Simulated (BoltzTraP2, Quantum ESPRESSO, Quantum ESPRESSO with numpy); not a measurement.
# Band extrema and thermoelectric coefficients of BN

Wanted: the gap, valleys, effective masses and constant-relaxation-time transport of BN.

Calculated with Quantum ESPRESSO 7.5; DFT PBEsol, scalar-relativistic, plane waves, PseudoDojo norm-conserving pseudopotentials.

Most raw output is cut from this account.

The database entry behind the starting cell differs from later determinations by our own check (about 0.3 % short, minor phase), so it need not match the best structure at ambient conditions.

### 1. Set-up

The structure is hexagonal, space group P6_3/mmc (No. 194). The conventional cell has a = 2.498 Å, b = 2.498 Å, c = 6.636 Å, α = 90.00°, β = 90.00°, γ = 120.00°. Nearest to B lie 3 N at 1.44 Å. Nearest to N lie 3 B at 1.44 Å. Farther neighbours and most contacts between anions are not listed.

### 2. A first look on a coarse mesh

A cheap first run: it tells metal from semiconductor and sets the mesh and the occupations of what follows.

Input file probe.in:

```
 &control
    calculation='scf',
    prefix='x',
    outdir='./tmp',
    pseudo_dir='./pseudo',
    tprnfor=.true.,
    tstress=.true.,
    verbosity='high',
 /
 &system
    ibrav=0,
    nat=4,
    ntyp=2,
    ecutwfc=84.0,
    occupations='smearing',
    smearing='gaussian',
    degauss=0.01,
 /
 &electrons
    conv_thr=1.0d-07,
    mixing_beta=0.7,
    electron_maxstep=100,
 /
ATOMIC_SPECIES
 B      10.8100  B.upf
 N      14.0070  N.upf
CELL_PARAMETERS angstrom
     2.498240000    0.000000000    0.000000000
    -1.249120000    2.163539000    0.000000000
     0.000000000    0.000000000    6.635700000
ATOMIC_POSITIONS crystal
 B      0.333333000   0.666667000   0.250000000
 B      0.666667000   0.333333000   0.750000000
 N      0.333333000   0.666667000   0.750000000
 N      0.666667000   0.333333000   0.250000000
K_POINTS automatic
 9 9 4 0 0 0
```

The run is started by

```sh
$ OMP_NUM_THREADS=1 mpirun -n 8 pw.x -nk 8 -in probe.in > probe.out
```

Wall time 3.3 s (8 MPI ranks of Intel Xeon 6975P-C (Granite Rapids), shared host); peak memory 0.08 GiB.

Numbers from this step:

| Quantity | Value |
| --- | --- |
| free energy | -727.6153 eV |
| energy per atom | -181.9038 eV |
| volume per atom | 8.967 Å³ |
| pressure | 2.492 GPa |
| gap on the ground-state mesh | 4.335 eV |

The cell starts compressed (2.5 GPa), and the mesh shows a gap of 4.33 eV.

### 3. Ground state

The self-consistent density of the unstrained cell, on which its band runs build.

scf.in, as its differences from probe.in of step 2:

```diff
@@ -7,3 +7,2 @@
     tstress=.true.,
-    verbosity='high',
  /
@@ -14,8 +13,7 @@
     ecutwfc=84.0,
-    occupations='smearing',
-    smearing='gaussian',
-    degauss=0.01,
+    occupations='fixed',
+    nbnd=10,
  /
  &electrons
-    conv_thr=1.0d-07,
+    conv_thr=1.0d-12,
     mixing_beta=0.7,
@@ -36,2 +34,2 @@
 K_POINTS automatic
- 9 9 4 0 0 0
+ 12 12 4 0 0 0
```

The run is started by

```sh
$ OMP_NUM_THREADS=1 mpirun -n 8 pw.x -nk 8 -in scf.in > scf.out
```

Wall time 7.8 s (8 MPI ranks); peak memory 0.08 GiB.

This step gave:

| Item | Value |
| --- | --- |
| pressure | 2.543 GPa |
| gap on the ground-state mesh | 4.208 eV |

At this level the gap is 4.21 eV on the k-mesh of the self-consistent run, which can miss the band edges.

### 4. Bands over the whole zone

Transport needs the bands over the whole zone. They are solved at fixed density on 30×30×10 points, with empty bands.

nscf.in, as its differences from scf.in of step 3:

```diff
@@ -1,3 +1,4 @@
  &control
-    calculation='scf',
+  verbosity = 'high'
+    calculation='nscf',
     prefix='x',
@@ -5,6 +6,5 @@
     pseudo_dir='./pseudo',
-    tprnfor=.true.,
-    tstress=.true.,
  /
  &system
+  nbnd = 18
     ibrav=0,
@@ -14,5 +14,6 @@
     occupations='fixed',
-    nbnd=10,
  /
  &electrons
+  diago_full_acc = .true.
+  diago_thr_init = 1.0d-9
     conv_thr=1.0d-12,
@@ -34,2 +35,2 @@
 K_POINTS automatic
- 12 12 4 0 0 0
+ 30 30 10 0 0 0
```

The run is started by

```sh
$ OMP_NUM_THREADS=1 mpirun -n 8 pw.x -nk 8 -in nscf.in > nscf.out
```

Run time: 27 s. Hardware: 8 MPI ranks; peak memory 0.08 GiB.

This step gave:

```
gap on the band mesh : 4.163 eV
```

### 5. Locating the extrema

An extremum need not lie on a mesh point. Small steps around each candidate give slope and curvature, and a Newton step moves towards the true extremum.

Input file bands.in:

```
 &control
  verbosity = 'high'
    calculation='bands',
    prefix='x',
    outdir='./tmp',
    pseudo_dir='./pseudo',
 /
 &system
  nbnd = 18
    ibrav=0,
    nat=4,
    ntyp=2,
    ecutwfc=84.0,
    occupations='fixed',
 /
 &electrons
  diago_full_acc = .true.
  diago_thr_init = 1.0d-9
    conv_thr=1.0d-12,
    mixing_beta=0.7,
    electron_maxstep=100,
 /
ATOMIC_SPECIES
 B      10.8100  B.upf
 N      14.0070  N.upf
CELL_PARAMETERS angstrom
     2.498240000    0.000000000    0.000000000
    -1.249120000    2.163539000    0.000000000
     0.000000000    0.000000000    6.635700000
ATOMIC_POSITIONS crystal
 B      0.333333000   0.666667000   0.250000000
 B      0.666667000   0.333333000   0.750000000
 N      0.333333000   0.666667000   0.750000000
 N      0.666667000   0.333333000   0.250000000
K_POINTS crystal
 19
   0.300000000  0.300000000  0.000000000 1
   0.318824239  0.290587881  0.000000000 1
   0.300000000  0.316302267  0.000000000 1
   0.300000000  0.300000000  0.050000000 1
   0.313310747  0.304872070  0.000000000 1
   0.313310747  0.281817183  0.000000000 1
   0.313310747  0.293344627  0.035355339 1
   0.313310747  0.293344627 -0.035355339 1
   0.300000000  0.311527443  0.035355339 1
   0.300000000  0.311527443 -0.035355339 1
   0.281175761  0.309412119  0.000000000 1
   0.300000000  0.283697733  0.000000000 1
   0.300000000  0.300000000 -0.050000000 1
   0.286689253  0.295127930  0.000000000 1
   0.286689253  0.318182817  0.000000000 1
   0.286689253  0.306655373 -0.035355339 1
   0.286689253  0.306655373  0.035355339 1
   0.300000000  0.288472557 -0.035355339 1
   0.300000000  0.288472557  0.035355339 1
```

The run is started by

```sh
$ OMP_NUM_THREADS=1 mpirun -n 8 pw.x -nk 8 -in bands.in > bands.out
```

Run time: 2.4 s. Hardware: 8 MPI ranks; peak memory 0.08 GiB.

### 6. Locating the extrema

Input file bands.in:

```
 &control
  verbosity = 'high'
    calculation='bands',
    prefix='x',
    outdir='./tmp',
    pseudo_dir='./pseudo',
 /
 &system
  nbnd = 18
    ibrav=0,
    nat=4,
    ntyp=2,
    ecutwfc=84.0,
    occupations='fixed',
 /
 &electrons
  diago_full_acc = .true.
  diago_thr_init = 1.0d-9
    conv_thr=1.0d-12,
    mixing_beta=0.7,
    electron_maxstep=100,
 /
ATOMIC_SPECIES
 B      10.8100  B.upf
 N      14.0070  N.upf
CELL_PARAMETERS angstrom
     2.498240000    0.000000000    0.000000000
    -1.249120000    2.163539000    0.000000000
     0.000000000    0.000000000    6.635700000
ATOMIC_POSITIONS crystal
 B      0.333333000   0.666667000   0.250000000
 B      0.666667000   0.333333000   0.750000000
 N      0.333333000   0.666667000   0.750000000
 N      0.666667000   0.333333000   0.250000000
K_POINTS crystal
 19
   0.304668306  0.304668306  0.000000000 1
   0.310943052  0.301530933  0.000000000 1
   0.304668306  0.310102395  0.000000000 1
   0.304668306  0.304668306  0.016666667 1
   0.309105221  0.306292329  0.000000000 1
   0.309105221  0.298607367  0.000000000 1
   0.309105221  0.302449848  0.011785113 1
   0.309105221  0.302449848 -0.011785113 1
   0.304668306  0.308510787  0.011785113 1
   0.304668306  0.308510787 -0.011785113 1
   0.298393560  0.307805679  0.000000000 1
   0.304668306  0.299234217  0.000000000 1
   0.304668306  0.304668306 -0.016666667 1
   0.300231390  0.303044283  0.000000000 1
   0.300231390  0.310729245  0.000000000 1
   0.300231390  0.306886764 -0.011785113 1
   0.300231390  0.306886764  0.011785113 1
   0.304668306  0.300825825 -0.011785113 1
   0.304668306  0.300825825  0.011785113 1
```

Wall time 2.4 s (8 MPI ranks); peak memory 0.08 GiB; 17 s of CPU time.

### 7. Curvature at the band edges

The curvature is taken from levels at small steps around each extremum, in 13 directions and at two step lengths.

Input file bands.in:

```
 &control
  verbosity = 'high'
    calculation='bands',
    prefix='x',
    outdir='./tmp',
    pseudo_dir='./pseudo',
 /
 &system
  nbnd = 18
    ibrav=0,
    nat=4,
    ntyp=2,
    ecutwfc=84.0,
    occupations='fixed',
 /
 &electrons
  diago_full_acc = .true.
  diago_thr_init = 1.0d-9
    conv_thr=1.0d-12,
    mixing_beta=0.7,
    electron_maxstep=100,
 /
ATOMIC_SPECIES
 B      10.8100  B.upf
 N      14.0070  N.upf
CELL_PARAMETERS angstrom
     2.498240000    0.000000000    0.000000000
    -1.249120000    2.163539000    0.000000000
     0.000000000    0.000000000    6.635700000
ATOMIC_POSITIONS crystal
 B      0.333333000   0.666667000   0.250000000
 B      0.666667000   0.333333000   0.750000000
 N      0.333333000   0.666667000   0.750000000
 N      0.666667000   0.333333000   0.250000000
K_POINTS crystal
 265
   0.000000000 -0.500000000  0.000000000 1
   0.015904290 -0.507952145  0.000000000 1
   0.000000000 -0.486226483  0.000000000 1
   0.000000000 -0.500000000  0.042244178 1
   0.011246031 -0.495883668  0.000000000 1
   0.011246031 -0.515362363  0.000000000 1
   0.011246031 -0.505623016  0.029871145 1
   0.011246031 -0.505623016 -0.029871145 1
      [... 257 more points cut here ...]
```

The job ended after 14 s (8 MPI ranks; peak memory 0.08 GiB).

Numbers from this step:

- gap: 4.160 eV
- least direct gap at the extrema: 4.617 eV

Principal masses from central differences at 0.008 and 0.03 1/Å; none where several bands meet, where no mass tensor could be fitted or where the gap at the point is too small for a parabola; 0.04 and 0.08 1/Å away from Γ, where the plane-wave count jumps with k. Band extrema:

```
      band     point      k1      k2    k3  valleys in the zone  degeneracy  E - E_VBM (eV)  direct gap there (eV)  m1 (m_e)  m2 (m_e)  m3 (m_e)  DOS mass of one valley (m_e)  conductivity mass (m_e)  non-parabolicity (1/eV)
conduction         M       0    -0.5     0                    3           1            4.16                  4.644     0.254      2.19      3.02                          1.19                    0.635                        -
conduction         H  0.3333  0.3333  -0.5                    2           2           4.569                  4.617         -         -         -                             -                        -                        -
conduction         Γ       0       0     0                    1           1            5.04                  6.349      0.28     0.861     0.861                         0.592                    0.509                        -
   valence  Γ-K 0.91  0.3045  0.3045     0                    6           1               0                   4.73     0.539      2.97      6.21                          2.15                     1.28                        -
   valence         H  0.3333  0.3333  -0.5                    2           2         -0.0483                  4.617         -         -         -                             -                        -                        -
```

Cartesian directions of the cell. Directional masses, by row:

```csv
band,point,branch from the edge,offset from the edge (eV),m along 100 (m_e),m along 010 (m_e),m along 001 (m_e),m along 110 (m_e),m along 101 (m_e),m along 011 (m_e),m along 111 (m_e)
conduction,M,1,0,2.19,0.254,3.02,0.455,2.55,0.469,0.635
conduction,H,1,0,0.94,0.94,1.57,0.94,3.54,3.54,2.59
conduction,H,2,0,0.94,0.94,1.57,0.94,0.705,0.705,0.686
conduction,Γ,1,0,0.861,0.861,0.28,0.861,0.422,0.422,0.509
valence,Γ-K 0.91,1,0,1.41,0.683,6.41,0.569,2.28,1.22,0.815
valence,H,1,0,0.621,0.621,4.02,0.621,5.93,5.94,2.28
valence,H,2,0,0.621,0.621,4.02,0.621,0.591,0.591,0.533
```

Band alignment, in eV, zero at the valence-band maximum:

|  | energy (eV) |
| --- | --- |
| conduction M | 4.16 |
| conduction H | 4.57 |
| conduction H | 4.57 |
| conduction Γ | 5.04 |
| valence Γ-K 0.91 | 0.00 |
| valence H | -0.05 |
| valence H | -0.05 |

The refined gap is 4.160 eV, 48 meV under the value on the ground-state mesh, which misses an extremum.

### 8. Boltzmann transport at constant relaxation time

The bands are interpolated by star functions and summed on a fine mesh. With rigid bands and one relaxation time τ, the Seebeck coefficient is free of τ and the conductivities scale with it.

This step: DFT PBEsol, scalar-relativistic, plane waves, PseudoDojo norm-conserving pseudopotentials (Quantum ESPRESSO with numpy post-processing).

This step gave:

* hole density-of-states mass at 300 K: 7.74 m_e, all valleys
* electron density-of-states mass at 300 K: 2.44 m_e, all valleys; rough where light
* gap used: 4.160 eV

(Continued in part 2 of 2.)

[Launcher and loader lines and one remark on files are left out of these logs.]

[Logs are printed without paths, hosts, clocks, repeated set-up lines and the standing remarks that a program may print on its own settings, such as how far it seeks lower states.]

[Hosts, paths, dates, database ids (printed as entryN), source tags and the programs' standing remarks are cut or masked in the printed files.]
